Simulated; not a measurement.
# Exchange couplings of two Gd shells in Gd₂In, tested on a further spin arrangement

A simulation of magnetic order in Gd₂In needs exchange couplings between the Gd moments. Total-energy calculations supply energies of whole spin arrangements instead. Two energy differences suffice to fix two couplings, but only an arrangement left out of the fit can show whether those couplings carry over. We fit the two nearest shells and then predict such an arrangement.

## From pair couplings to energy differences

Let each Gd atom carry a moment of fixed size along a unit vector $\mathbf e_i$, and let the energy be a sum over pairs:

$$E=-\sum_{i\neq j}J_{ij}\,\mathbf e_i\cdot\mathbf e_j .$$

Each pair is counted twice, and $J>0$ favours parallel moments. With $z_n$ neighbours in shell $n$, the parallel state has the energy $-\sum_n z_nJ_n$ per Gd atom. Reversing a neighbour changes $\mathbf e_i\cdot\mathbf e_j$ from $+1$ to $-1$. An arrangement $X$ with $n_{Xn}$ antiparallel neighbours in shell $n$ therefore costs

$$\Delta E_X=2\sum_n n_{Xn}J_n$$

per Gd atom. Two approximations have entered: the moments are rigid, and the couplings don't depend on the arrangement. A third is to cut the sum after two shells, which leaves as many unknowns as fitted energies.

## Energies and neighbour counts

The energies are computed with PBEsol+U for collinear moments. Starting structures of one or more of the runs came from the Crystallography Open Database.

| quantity | symbol | value | unit | origin |
| --- | --- | --- | --- | --- |
| energy of arrangement A (6 atoms in the cell) less the parallel state, per Gd atom | $\Delta E_A$ | 53.48 | meV | computed [1] |
| energy of arrangement B (6 atoms in the cell) less the parallel state, per Gd atom | $\Delta E_B$ | 70.21 | meV | computed [1] |
| moment on Gd in the parallel state (atomic sphere) | $m$ | 7.35 | μB | computed [1] |
| largest change of the moment between the arrangements | $\delta m$ | 3.9 | % | computed [1] |

[1] Computed: unnamed code, PBEsol+U (U − J: Gd 6 eV), smearing 0.05 eV, collinear, self-consistent, no spin-orbit coupling.

Constants: $k_B$ = 8.6173×10⁻⁵ eV/K.

Gd occupies two inequivalent sites in equal numbers. One forms chains along the hexagonal axis, with two nearest neighbours per atom; the other has no Gd neighbour at that distance. The mean count in the first shell is therefore 1.

Gd–Gd shells and the mean number of antiparallel neighbours of one Gd atom in each arrangement (counted from the cells):

| shell | distance (Å) | neighbours z | antiparallel in A | antiparallel in B | antiparallel in C |
| --- | --- | --- | --- | --- | --- |
| 1 | 3.378 | 1 | 1 | 0 | 0.5000 |
| 2 | 3.552 | 6 | 3 | 6 | 4.500 |
| 3 | 4.602 | 3 | 3 | 0 | 1.500 |

## The two couplings

The determinant of the two equations is

$$D=n_{A1}n_{B2}-n_{A2}n_{B1}=1\times6-3\times0=6 .$$

Solving for the couplings gives

$$J_1=\frac{\Delta E_A n_{B2}-\Delta E_B n_{A2}}{2D}
=\frac{53.48\times6-70.21\times3}{2\times6}\ \text{meV}=9.188\ \text{meV},$$

$$J_2=\frac{\Delta E_B n_{A1}-\Delta E_A n_{B1}}{2D}
=\frac{70.21\times1-53.48\times0}{2\times6}\ \text{meV}=5.851\ \text{meV}.$$

Many spin programs use $H=\sum J'\,\mathbf S_i\cdot\mathbf S_j$ with each pair counted once. Equating the energies of one pair gives $J'S^2=-2J$. With $S=m/2$, where $m$ is the sphere moment in units of $\mu_\mathrm{B}$,

$$J_1'=-\frac{2\times9.188}{(7.35/2)^2}\ \text{meV}=-1.36\ \text{meV}.$$

In the classical model the Curie–Weiss temperature follows from the mean sum of couplings at a Gd site:

$$\theta=\frac{2(z_1J_1+z_2J_2)}{3k_B}
=\frac{2(1\times9.188+6\times5.851)\times10^{-3}\ \text{eV}}{3\times8.6173\times10^{-5}\ \text{eV/K}}
=343\ \text{K}.$$

## Predicting arrangement C

$$\Delta E_C=2(n_{C1}J_1+n_{C2}J_2)
=2(0.5\times9.188+4.5\times5.851)\ \text{meV}=61.85\ \text{meV}.$$

| quantity | model | reference value | unit | model less reference |
| --- | --- | --- | --- | --- |
| energy of arrangement C (12 atoms in the cell) less the parallel state, per Gd atom | 61.85 | 47.65 (a) | meV | +14.2 (+30 %) |

(a) Full calculation, as in [1].

The reference is a full calculation at the same level as the fitted energies, not a measurement. The estimate is too high by 14.2 meV per Gd atom, or 30%.

## What can and can't cause the miss

The table of shells shows that the counts in C are the means of those in A and B, in all three shells. Hence, for any values of these three couplings,

$$\Delta E_C=\tfrac12(\Delta E_A+\Delta E_B).$$

Adding the third shell to the model would leave the prediction unchanged. An error of 1 meV in either fitted energy moves it by only 0.5 meV, so numerical noise is an unlikely cause of the miss. The choice of functional affects the couplings, but it is common to both sides of this test.

One further arrangement, computed with the same U on Gd, helps to narrow the causes.

Arrangements: antiparallel neighbours in the three nearest shells and energy over the parallel state: the other members of the series, which the estimate doesn't use (computed: unnamed code, PBEsol plane-wave spin-polarised DFT, collinear, default PAW files, self-consistent single point):

| n₁ | n₂ | n₃ | ΔE (meV a magnetic atom) |
| --- | --- | --- | --- |
| 1.000 | 3.000 | 2.000 | 47.50 |

Its counts in the first two shells equal those of A, so the two-shell model gives it 53.48 meV, which is about 6 meV too high. If the third shell alone made this difference, $J_3$ would be about 3 meV. But the fit to A and B returns $J_1+3J_3$ under the name $J_1$. On this reading, almost nothing of the fitted 9.188 meV would belong to the nearest shell.

A second reading covers both misses. A and B fit into the six-atom cell, where Gd atoms separated by a lattice vector are always parallel. Their mutual couplings drop out of both fitted energies. In that cell the first-shell count can only be 0 or 1, and the third-shell count only 0 or 3. The counts of 0.5 in C and 2 in the further arrangement therefore require some of these pairs to be antiparallel. Both arrangements lie below the model, as they would if such pairs preferred to be antiparallel. For C, their couplings, summed over the reversed neighbours of an atom, would have to be about −7 meV. This is a conjecture: parallel couplings in other outer shells, reversed less often in C than in the mean of A and B, would act in the same direction.

Terms beyond pair exchange are the other candidate. Biquadratic exchange is excluded, since it is the same for parallel and antiparallel pairs, but four-spin ring terms are not. The 3.9% in the table is taken from the mean moment of the two Gd sites, so it includes the difference between them. Followed site by site, the moments change by about 0.2 $\mu_\mathrm{B}$ at most. That is small beside the half-filled 4f shell, which supplies about 7 $\mu_\mathrm{B}$, but comparable with the remaining polarisation, mostly of 5d character. The 4f spins are thus nearly rigid, while the electrons that couple them are not. If those electrons respond linearly, the result is still a pair coupling, though of long range; a non-linear response adds many-spin terms. These energies don't separate the two.

## What the miss says about Gd₂In

The two fitted couplings don't carry over to arrangement C. The value of $J_2$ is an effective one: it gathers all couplings between the chain atoms and the other Gd atoms, and their sum favours parallel moments. The fitted $J_1$, and $J_1'$ with it, is a combination of shells, and even the sign of the true nearest-shell coupling remains open. The Curie–Weiss temperature doesn't depend on how that combination is divided, because $J_1+3J_3$ is just what enters the sum over sites. It does lack the couplings between atoms a lattice vector apart, so 343 K is a property of the truncated model.

Exchange in this metal is carried by conduction electrons and reaches well beyond the nearest shells. With two positive couplings the model has a parallel ground state and no reason to leave ferromagnetic order on cooling. Experiment finds that ferromagnetic order in Gd₂In gives way to an antiferromagnetic state on further cooling, which points to competing interactions that this fit doesn't contain.

Wall times in the study that this comes from, which may hold more runs than are used here (SCF, PBEsol+U, spin-polarised, Gd2In, cutoff 420 eV), all on 4 threads of Arm Neoverse V1, shared host:

| atoms | k-mesh | runs | wall time |
| --- | --- | --- | --- |
| 6 | 8×8×6 | 3 | 31 to 55 s each |
| 12 | 8×4×6 | 1 | 3.4 min |
| 12 | 8×8×3 | 1 | 85 s |
